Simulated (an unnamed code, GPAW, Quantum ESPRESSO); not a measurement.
# Angle-resolved view of monolayer PbBiIO2, part 6 of 9

How far below the vacuum do the levels of monolayer PbBiIO2 lie, and where along the normal do they sit? Spin–orbit coupling is left out of the bands unless a step names it.

unnamed code, Quantum ESPRESSO 7.5 and GPAW 26.7.0; DFT, LDA, plane-wave PAW, default files, scalar-relativistic (the session's first sound run).

So far. Step 4 (Layer-resolved bands, DOS and potential): The largest force component on a free atom is 0.102 eV/Å. The relaxation held a dispersion term that this run leaves out, so the two needn't agree; the term doesn't enter the levels.

**8. Quantum ESPRESSO: bands**

Level of this step: DFT, LDA, plane waves, JTH PAW datasets, scalar-relativistic (Quantum ESPRESSO).

The bands are solved at chosen points on the fixed potential, and their plane-wave coefficients give each state's share by layer.

bands.in

```
&control
  calculation = 'bands'
  prefix = 'pes'
  outdir = './tmp'
  pseudo_dir = './pp'
  verbosity = 'high'
  tefield = .true.
  dipfield = .true.
/
&system
  ibrav = 0
  nat = 5
  ntyp = 4
  ecutwfc = 45.0
  ecutrho = 360.0
  occupations = 'smearing'
  nbnd = 32
  smearing = 'fd'
  degauss = 0.00147
  edir = 3
  emaxpos = 0.98
  eopreg = 0.04
  eamp = 0.0
/
&electrons
  conv_thr = 3e-08
  mixing_beta = 0.3
  electron_maxstep = 120
  mixing_mode = 'local-TF'
  diago_full_acc = .true.
/
ATOMIC_SPECIES
I 126.9045 I.LDA_PW-JTH.UPF
Bi 208.9804 Bi.LDA_PW-JTH.UPF
O 15.9990 O.LDA_PW-JTH.UPF
Pb 207.2000 Pb.LDA_PW-JTH.UPF
CELL_PARAMETERS angstrom
 4.073462000 0.000000000 0.000000000
 0.000000000 4.073462000 0.000000000
 0.000000000 0.000000000 19.633947315
ATOMIC_POSITIONS crystal
I 0.500000000 0.500000000 0.597626923
Bi 0.000000000 0.000000000 0.511233312
O 0.500000000 0.000000000 0.451343479
O 0.000000000 0.500000000 0.451343479
Pb 0.500000000 0.500000000 0.394910829
K_POINTS crystal
48
 0.50000000 0.50000000 0.00000000 1
 0.47500000 0.47500000 0.00000000 1
 0.45000000 0.45000000 0.00000000 1
 0.42500000 0.42500000 0.00000000 1
 0.40000000 0.40000000 0.00000000 1
 0.37500000 0.37500000 0.00000000 1
 ! [... 40 more points ...]
 0.50000000 0.42857143 0.00000000 1
 0.50000000 0.46428571 0.00000000 1
```

Started as:

```bash
$ OMP_NUM_THREADS=1 mpirun -n 4 pw.x -nk 4 -in bands.in > bands.out
```

The program printed:

```text
[banner, memory and clock lines left out]
Program PWSCF v.7.5 starts

          URL

     Presently no symmetry can be used with electric field

     file I.LDA_PW-JTH.UPF: wavefunction(s)  0S 0P renormalized
     file Bi.LDA_PW-JTH.UPF: wavefunction(s)  6S 0S 6P 0P 5D 0D renormalized
     file O.LDA_PW-JTH.UPF: wavefunction(s)  0S 2P 0P renormalized
     file Pb.LDA_PW-JTH.UPF: wavefunction(s)  0S 6P 0P 5D 0D renormalized

     Atomic positions and unit cell read from directory:
     ./tmp/pes.save/

     G-vector sticks info

     bravais-lattice index     =            0
     lattice parameter (alat)  =       7.6977  a.u.
     unit-cell volume          =    2198.5258 (a.u.)^3
     number of atoms/cell      =            5
     number of atomic types    =            4
     number of electrons       =        48.00
     number of Kohn-Sham states=           32
     kinetic-energy cutoff     =      45.0000  Ry
     charge density cutoff     =     360.0000  Ry
     Exchange-correlation= SLA PW NOGX NOGC
                           (   1   4   0   0   0   0   0)

     celldm(1)=   7.697728  celldm(2)=   0.000000  celldm(3)=   0.000000
     celldm(4)=   0.000000  celldm(5)=   0.000000  celldm(6)=   0.000000

     crystal axes: (cart. coord. in units of alat)
               a(1) = (   1.000000   0.000000   0.000000 )
               a(2) = (   0.000000   1.000000   0.000000 )
               a(3) = (   0.000000   0.000000   4.819966 )

     reciprocal axes: (cart. coord. in units 2 pi/alat)
               b(1) = (  1.000000  0.000000  0.000000 )
               b(2) = (  0.000000  1.000000  0.000000 )
               b(3) = (  0.000000  0.000000  0.207470 )

     PseudoPot. # 1 for I  read from file:
     ./pp/I.LDA_PW-JTH.UPF
     Pseudo is Projector augmented-wave + core cor, Zval =  7.0
     Generated using ATOMPAW code
     Shape of augmentation charge: SINC**2
     Using radial grid of 1095 points,  4 beta functions with:
                l(1) =   0
                l(2) =   0
                l(3) =   1
                l(4) =   1
     Q(r) pseudized with 0 coefficients

     PseudoPot. # 2 for Bi read from file:
     ./pp/Bi.LDA_PW-JTH.UPF
     Pseudo is Projector augmented-wave + core cor, Zval = 15.0
     Generated using ATOMPAW code
     Shape of augmentation charge: BESSEL
     Using radial grid of 1131 points,  6 beta functions with:
                l(1) =   0
                l(2) =   0
                l(3) =   1
                l(4) =   1
                l(5) =   2
                l(6) =   2
     Q(r) pseudized with 0 coefficients

     PseudoPot. # 3 for O  read from file:
     ./pp/O.LDA_PW-JTH.UPF
     Pseudo is Projector augmented-wave + core cor, Zval =  6.0
     Generated using ATOMPAW code
     Shape of augmentation charge: SINC**2
     Using radial grid of  943 points,  4 beta functions with:
                l(1) =   0
                l(2) =   0
                l(3) =   1
                l(4) =   1
     Q(r) pseudized with 0 coefficients

     PseudoPot. # 4 for Pb read from file:
     ./pp/Pb.LDA_PW-JTH.UPF
     Pseudo is Projector augmented-wave + core cor, Zval = 14.0
     Generated using ATOMPAW code
     Shape of augmentation charge: BESSEL
     Using radial grid of 1130 points,  6 beta functions with:
                l(1) =   0
                l(2) =   0
                l(3) =   1
                l(4) =   1
                l(5) =   2
                l(6) =   2
     Q(r) pseudized with 0 coefficients

     atomic species   valence    mass     pseudopotential
     I                 7.00   126.90450     I ( 1.00)
     Bi               15.00   208.98040     Bi( 1.00)
     O                 6.00    15.99900     O ( 1.00)
     Pb               14.00   207.20000     Pb( 1.00)

     No symmetry found

                                    s                        frac. trans.

      isym =  1     identity

 cryst.   s( 1) = (     1          0          0      )
                  (     0          1          0      )
                  (     0          0          1      )

 cart.    s( 1) = (  1.0000000  0.0000000  0.0000000 )
                  (  0.0000000  1.0000000  0.0000000 )
                  (  0.0000000  0.0000000  1.0000000 )

   Cartesian axes

     site n.     atom                  positions (alat units)
         1        I      tau(   1) = (   0.5000000   0.5000000   2.8805413  )
         2        Bi     tau(   2) = (   0.0000000   0.0000000   2.4641271  )
         3        O      tau(   3) = (   0.5000000   0.0000000   2.1754601  )
         4        O      tau(   4) = (   0.0000000   0.5000000   2.1754601  )
         5        Pb     tau(   5) = (   0.5000000   0.5000000   1.9034567  )

   Crystallographic axes

     site n.     atom                  positions (cryst. coord.)
         1        I      tau(   1) = (  0.5000000  0.5000000  0.5976269  )
         2        Bi     tau(   2) = (  0.0000000  0.0000000  0.5112333  )
         3        O      tau(   3) = (  0.5000000  0.0000000  0.4513435  )
         4        O      tau(   4) = (  0.0000000  0.5000000  0.4513435  )
         5        Pb     tau(   5) = (  0.5000000  0.5000000  0.3949108  )

     number of k points=    48  Fermi-Dirac smearing, width (Ry)=  0.0015
                       cart. coord. in units 2pi/alat
        k(    1) = (   0.5000000   0.5000000   0.0000000), wk =   0.0416667
        k(    2) = (   0.4750000   0.4750000   0.0000000), wk =   0.0416667
        k(    3) = (   0.4500000   0.4500000   0.0000000), wk =   0.0416667
        k(    4) = (   0.4250000   0.4250000   0.0000000), wk =   0.0416667
        k(    5) = (   0.4000000   0.4000000   0.0000000), wk =   0.0416667
        k(    6) = (   0.3750000   0.3750000   0.0000000), wk =   0.0416667
        k(    7) = (   0.3500000   0.3500000   0.0000000), wk =   0.0416667
        k(    8) = (   0.3250000   0.3250000   0.0000000), wk =   0.0416667
        k(    9) = (   0.3000000   0.3000000   0.0000000), wk =   0.0416667
        k(   10) = (   0.2750000   0.2750000   0.0000000), wk =   0.0416667
        k(   11) = (   0.2500000   0.2500000   0.0000000), wk =   0.0416667
        k(   12) = (   0.2250000   0.2250000   0.0000000), wk =   0.0416667
        k(   13) = (   0.2000000   0.2000000   0.0000000), wk =   0.0416667
        k(   14) = (   0.1750000   0.1750000   0.0000000), wk =   0.0416667
        k(   15) = (   0.1500000   0.1500000   0.0000000), wk =   0.0416667
        k(   16) = (   0.1250000   0.1250000   0.0000000), wk =   0.0416667
[...]
cryst. coord.
[...]
k(   41) = (   0.5000000   0.2142857   0.0000000), wk =   0.0416667
        k(   42) = (   0.5000000   0.2500000   0.0000000), wk =   0.0416667
        k(   43) = (   0.5000000   0.2857143   0.0000000), wk =   0.0416667
        k(   44) = (   0.5000000   0.3214286   0.0000000), wk =   0.0416667
        k(   45) = (   0.5000000   0.3571429   0.0000000), wk =   0.0416667
        k(   46) = (   0.5000000   0.3928571   0.0000000), wk =   0.0416667
        k(   47) = (   0.5000000   0.4285714   0.0000000), wk =   0.0416667
        k(   48) = (   0.5000000   0.4642857   0.0000000), wk =   0.0416667

     Dense  grid:   253453 G-vectors     FFT dimensions: (  48,  48, 225)

     Smooth grid:    89763 G-vectors     FFT dimensions: (  36,  36, 160)

     The potential is recalculated from file :
     ./tmp/pes.save/charge-density

     negative rho (up, down):  4.996E-03 0.000E+00

     Adding external electric field

     Computed dipole along edir(3) :
        Elec. dipole         -0.2530 Ry au,         -0.6430 Debye
        Ion. dipole          -0.2552 Ry au,         -0.6486 Debye
        Dipole               -0.3840 Ry au,         -0.9761 Debye
        Dipole field         -0.0022 Ry au,

        Potential amp.        0.1564 Ry
        Total length         35.6187 bohr

     Starting wfcs are   60 randomized atomic wfcs
     Checking if some PAW data can be deallocated...
       PAW data deallocated on    3 nodes for type:  1
       PAW data deallocated on    3 nodes for type:  2
       PAW data deallocated on    2 nodes for type:  3
       PAW data deallocated on    3 nodes for type:  4

     Band Structure Calculation
     Davidson diagonalization with overlap

     Computing kpt #:     1  of    12 on this pool
     c_bands:  1 eigenvalues not converged

     Computing kpt #:     2  of    12 on this pool

     Computing kpt #:     3  of    12 on this pool

     Computing kpt #:     4  of    12 on this pool

     Computing kpt #:     5  of    12 on this pool

     Computing kpt #:     6  of    12 on this pool

     Computing kpt #:     7  of    12 on this pool

     Computing kpt #:     8  of    12 on this pool

     Computing kpt #:     9  of    12 on this pool

     Computing kpt #:    10  of    12 on this pool

     Computing kpt #:    11  of    12 on this pool

     Computing kpt #:    12  of    12 on this pool

     ethr =  6.25E-11,  avg # of iterations = 79.4

     End of band structure calculation

          k = 0.5000 0.5000 0.0000 ( 11232 PWs)   bands (ev):

   -23.4374 -23.4374 -23.3585 -23.3332 -23.3043 -18.4976 -18.4973 -16.7954
   -16.7614 -16.7494 -16.2517 -16.2517 -12.1124 -11.6980  -9.5269  -5.3252
    -5.3250  -4.4641  -3.0718  -3.0717  -3.0229  -2.6125  -2.3529  -1.5797
     1.7841   1.7841   2.9518   3.9681   3.9683   4.7973   4.9561   7.3061

          k = 0.4750 0.4750 0.0000 ( 11212 PWs)   bands (ev):

   -23.4373 -23.4371 -23.3586 -23.3330 -23.3049 -18.5031 -18.4958 -16.7949
   -16.7630 -16.7497 -16.2579 -16.2482 -12.1163 -11.6881  -9.5139  -5.3629
    -5.3166  -4.4234  -3.1420  -3.0761  -2.9276  -2.6230  -2.3632  -1.5914
     1.7685   1.8098   2.9577   3.9636   3.9693   4.8497   4.9280   7.0667

          k = 0.4500 0.4500 0.0000 ( 11204 PWs)   bands (ev):

   -23.4369 -23.4361 -23.3590 -23.3325 -23.3068 -18.5197 -18.4910 -16.7931
   -16.7676 -16.7507 -16.2760 -16.2378 -12.1285 -11.6583  -9.4751  -5.4537
    -5.2911  -4.3319  -3.1891  -3.0943  -2.7983  -2.6518  -2.3892  -1.6258
     1.7264   1.8847   2.9692   3.9600   3.9723   4.8473   4.9940   6.7773

          k = 0.4250 0.4250 0.0000 ( 11212 PWs)   bands (ev):

   -23.4362 -23.4345 -23.3595 -23.3316 -23.3100 -18.5471 -18.4832 -16.7904
   -16.7748 -16.7524 -16.3046 -16.2211 -12.1504 -11.6092  -9.4106  -5.5622
    -5.2492  -4.2455  -3.1688  -3.1415  -2.6874  -2.6609  -2.4204  -1.6806
     1.6675   2.0029   2.9743   3.9693   3.9767   4.7257   5.2067   6.4833

          k = 0.4000 0.4000 0.0000 ( 11204 PWs)   bands (ev):

[...]
k = 0.3750 0.3750 0.0000 ( 11220 PWs)   bands (ev):

[...]
k = 0.3500 0.3500 0.0000 ( 11230 PWs)   bands (ev):

[...]
k = 0.3250 0.3250 0.0000 ( 11216 PWs)   bands (ev):

[...]
k = 0.3000 0.3000 0.0000 ( 11216 PWs)   bands (ev):

[...]
k = 0.2750 0.2750 0.0000 ( 11212 PWs)   bands (ev):

[...]
k = 0.2500 0.2500 0.0000 ( 11208 PWs)   bands (ev):

[...]
k = 0.2250 0.2250 0.0000 ( 11188 PWs)   bands (ev):

[...]
k = 0.2000 0.2000 0.0000 ( 11194 PWs)   bands (ev):

[...]
k = 0.1750 0.1750 0.0000 ( 11197 PWs)   bands (ev):

[...]
k = 0.1500 0.1500 0.0000 ( 11207 PWs)   bands (ev):

[...]
k = 0.1250 0.1250 0.0000 ( 11213 PWs)   bands (ev):

[...]
k = 0.5000 0.2143 0.0000 ( 11224 PWs)   bands (ev):

[...]
k = 0.5000 0.2500 0.0000 ( 11240 PWs)   bands (ev):

[...]
k = 0.5000 0.2857 0.0000 ( 11236 PWs)   bands (ev):

[...]
k = 0.5000 0.3214 0.0000 ( 11236 PWs)   bands (ev):

[...]
k = 0.5000 0.3571 0.0000 ( 11232 PWs)   bands (ev):

[...]
k = 0.5000 0.3929 0.0000 ( 11214 PWs)   bands (ev):

[...]
k = 0.5000 0.4286 0.0000 ( 11222 PWs)   bands (ev):

   -23.4376 -23.4353 -23.3590 -23.3325 -23.3069 -18.5101 -18.5008 -16.7931
   -16.7681 -16.7503 -16.2586 -16.2556 -12.1277 -11.6583  -9.4747  -5.4408
    -5.3127  -4.3151  -3.2221  -3.0615  -2.8039  -2.6531  -2.3932  -1.6235
     1.7041   1.9110   2.9651   3.9443   3.9936   4.8487   4.9946   6.8446

          k = 0.5000 0.4643 0.0000 ( 11220 PWs)   bands (ev):

   -23.4375 -23.4369 -23.3586 -23.3330 -23.3049 -18.5006 -18.4984 -16.7948
   -16.7631 -16.7497 -16.2535 -16.2527 -12.1163 -11.6879  -9.5137  -5.3588
    -5.3219  -4.4215  -3.1486  -3.0691  -2.9281  -2.6232  -2.3638  -1.5914
     1.7621   1.8167   2.9575   3.9584   3.9749   4.8505   4.9277   7.0929

     XML data file, pseudopotentials, collected wavefunctions

     PAW routines
```

A(k,E), total over k along the path and E. Zero: valence-band maximum.

Ten even steps from '0' (0.0 eV⁻¹) to '9' (4.7 eV⁻¹), each cell a mean:
```
223444456311112212200000245322
554554676544443551000134544455
222225531156566446789965311222
111343312200000133543333355111
443100022000000035333210000344
222333334520002530000012333222
000000000144344100000000000000
000000000001320000000000000000
000000000000000000000000000000
000000000000000000001100000000
321001333334444556655543111223
112467666776666554345566764211
689998765443333333322223467986
976410011368988520000000146779
000232136531012487533336853100
333335540000000002443453001233
111233330000000000157732110011
554200002321112345532234334555
000222333345554320000000121000
000000000000000000000000000000
000000000022222000000000000000
000000013210001222000000000000
```
Columns: k along the path (Å⁻¹) from 0 to 2.63; rows upwards: E (eV) from -6.79 to 5.75.

Peaks of A(k,E) at the labelled points: for each region the eleven nearest the zero at most, each over 6 % of that point's highest, and the highest may be left out; weight and spread sum the levels within three half widths or 0.3 eV, so near peaks share levels. Peaks of the spectral function, the first 40 of 104 rows:

| point | weight on | E (eV) | A (1/eV) | weight near the peak | rms spread of levels (eV) |
| --- | --- | --- | --- | --- | --- |
| M | total | -4.13 | 8 | 2 | 0 |
| M | total | -3.27 | 4.1 | 1 | 0 |
| M | total | -1.87 | 11.27 | 3 | 0.023 |
| M | total | -1.43 | 4.693 | 2 | 0.13 |
| M | total | -1.17 | 4.516 | 2 | 0.13 |
| M | total | -0.39 | 4.093 | 1 | 0 |
| M | total | 2.97 | 7.964 | 2 | 0 |
| M | total | 4.15 | 4.057 | 1 | 0 |
| M | total | 5.15 | 7.946 | 2 | 0 |
| M | top | -4.13 | 1.358 | 0.339 | 0 |
| M | top | -3.27 | 0.677 | 0.162 | 0 |
| M | top | -1.87 | 5.342 | 1.383 | 0.014 |
| M | top | -0.39 | 2.197 | 0.548 | 0 |
| M | top | 2.97 | 1.311 | 0.328 | 0 |
| M | top | 4.15 | 1.718 | 0.431 | 0 |
| M | top | 5.15 | 1.201 | 0.303 | 0 |
| M | middle | -4.13 | 2.903 | 0.729 | 0 |
| M | middle | -3.27 | 0.678 | 0.162 | 0 |
| M | middle | -1.85 | 1.464 | 0.39 | 0.024 |
| M | middle | -1.41 | 1.141 | 0.496 | 0.13 |
| M | middle | -1.17 | 1.071 | 0.496 | 0.13 |
| M | middle | -0.39 | 0.307 | 0.071 | 0 |
| M | middle | 2.97 | 1.794 | 0.451 | 0 |
| M | middle | 4.15 | 1.035 | 0.256 | 0 |
| M | middle | 5.15 | 1.811 | 0.458 | 0 |
| M | bottom | -4.13 | 2.368 | 0.594 | 0 |
| M | bottom | -3.27 | 0.675 | 0.161 | 0 |
| M | bottom | -1.85 | 3.001 | 0.806 | 0.023 |
| M | bottom | -1.43 | 0.922 | 0.38 | 0.13 |
| M | bottom | -1.17 | 0.878 | 0.38 | 0.13 |
| M | bottom | -0.39 | 0.464 | 0.11 | 0 |
| M | bottom | 2.97 | 3.575 | 0.9 | 0 |
| M | bottom | 4.15 | 0.329 | 0.07 | 0 |
| M | bottom | 5.15 | 3.769 | 0.946 | 0 |
| Γ | total | -6.09 | 3.986 | 1 | 0 |
| Γ | total | -4.67 | 7.99 | 2 | 0 |
| Γ | total | -2.03 | 8.572 | 3 | 0.087 |
| Γ | total | -1.85 | 5.432 | 3 | 0.087 |
| Γ | total | -1.23 | 4.273 | 1 | 0 |
| Γ | total | -0.51 | 10.53 | 3 | 0.031 |

Levels are drawn here with a half width of 0.08 eV, so heights of A(k,E) don't compare between steps with other widths.

(Part 6 of 9 ends here.)

[Logs are printed without paths, hosts, clocks, repeated set-up lines and the standing remarks that a program may print on its own settings, such as how far it seeks lower states.]

[Hosts, paths, dates, database ids (printed as entryN), source tags and the programs' standing remarks are cut or masked in the printed files.]

[Maps of the electrostatic potential energy from the unnamed code leave out the sawtooth potential of an applied field or a dipole correction, so their vacuum need not be flat; work functions include it.]
